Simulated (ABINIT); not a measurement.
Entries from a set of simulations; values are calculated unless marked as measured.

## SnSe2 (P-3m1): third-order response

It takes space group P-3m1 (No. 164, trigonal). The conventional cell has a = 3.796 Å, b = 3.796 Å, c = 5.880 Å, α = 90.00°, β = 90.00°, γ = 120.00°. Nearest to Sn lie 6 Se at 2.69 Å. Nearest to Se lie 3 Sn at 2.69 Å. Farther neighbours and most contacts between anions are not listed.

- method: DFT LDA, scalar-relativistic, plane waves, HGH norm-conserving pseudopotentials
- program: ABINIT 10.8.3
- settings of one run: cutoff 20 Ha, 6×6×4 k-mesh, nonlocal form Legendre, fixed occupations, q point (0, 0, 0), field response on, Raman on, tolvrs 1.00e-10
- notes: The program’s warnings: Pseudopotential file pspxc: 1, not equal TO input ixc: 7 
 and input ival=0 not equal disk file ival=8
. The field response is not converged in its k mesh. The base run prints -1.1 GPa, mostly the error of a finite basis; the relaxation, with a smoothed and higher cutoff, had brought the cell to rest. ε∞, the Born charges and what follows from them are probably not converged in the k mesh. These are harmonic frequencies at zero temperature: anharmonic shifts and linewidths and thermal expansion are left out. The HGH files keep few electrons and have no core correction, which is cheap but rough for Sn.
- space group after relaxation: P-3m1
- volume per atom: 24.5 Å³
- highest optical zone-centre mode (no LO-TO term): 241.8 cm⁻¹
- lowest optical zone-centre mode: 126.2 cm⁻¹
- highest mode moved by the LO-TO term (probably not converged in the k mesh): 252.2 cm⁻¹
- mean high-frequency dielectric constant (probably not converged in the k mesh): 14.9
- largest Born charge in size (third of the trace) (probably not converged in the k mesh): 4.39 e
- mean static dielectric constant (probably not converged in the k mesh): 24.8
- imaginary optical modes at the zone centre (no q mesh in this session): none

The largest Raman activity of SnSe2 (P-3m1) lies at 183 cm⁻¹. At the LDA level the optical modes of SnSe2 (P-3m1) at the zone centre (no LO-TO term) run from 126 to 242 cm⁻¹.

Wall times in the study that this comes from, which may hold more runs than are used here (ABINIT, LDA, SnSe2, 3 atoms, k-mesh 6×6×4), on shared hosts:

| run | cutoff | hardware | runs | wall time |
| --- | --- | --- | --- | --- |
| single point | 20 Ha | 4 MPI ranks of Arm Neoverse V1 | 2 | 5.5 to 5.9 s each |
| relax cell and atoms | 26 Ha | 4 MPI ranks of Arm Neoverse V1 | 1 | 85 s |
| non-self-consistent bands | 20 Ha | 4 MPI ranks of Arm Neoverse V1 | 1 | 3.3 s |
| zone-centre linear response | 20 Ha | 4 MPI ranks of Arm Neoverse V1 | 1 | 2.4 min |
| zone-centre analysis | 20 Ha | 1 thread of Arm Neoverse V1 | 2 | 0.67 to 0.69 s each |

Each time is that of one step. Some steps read the files of earlier runs, which need not all be listed here.

[Hosts, paths, dates, database ids (printed as entryN), source tags and the programs' standing remarks are cut or masked in the printed files.]
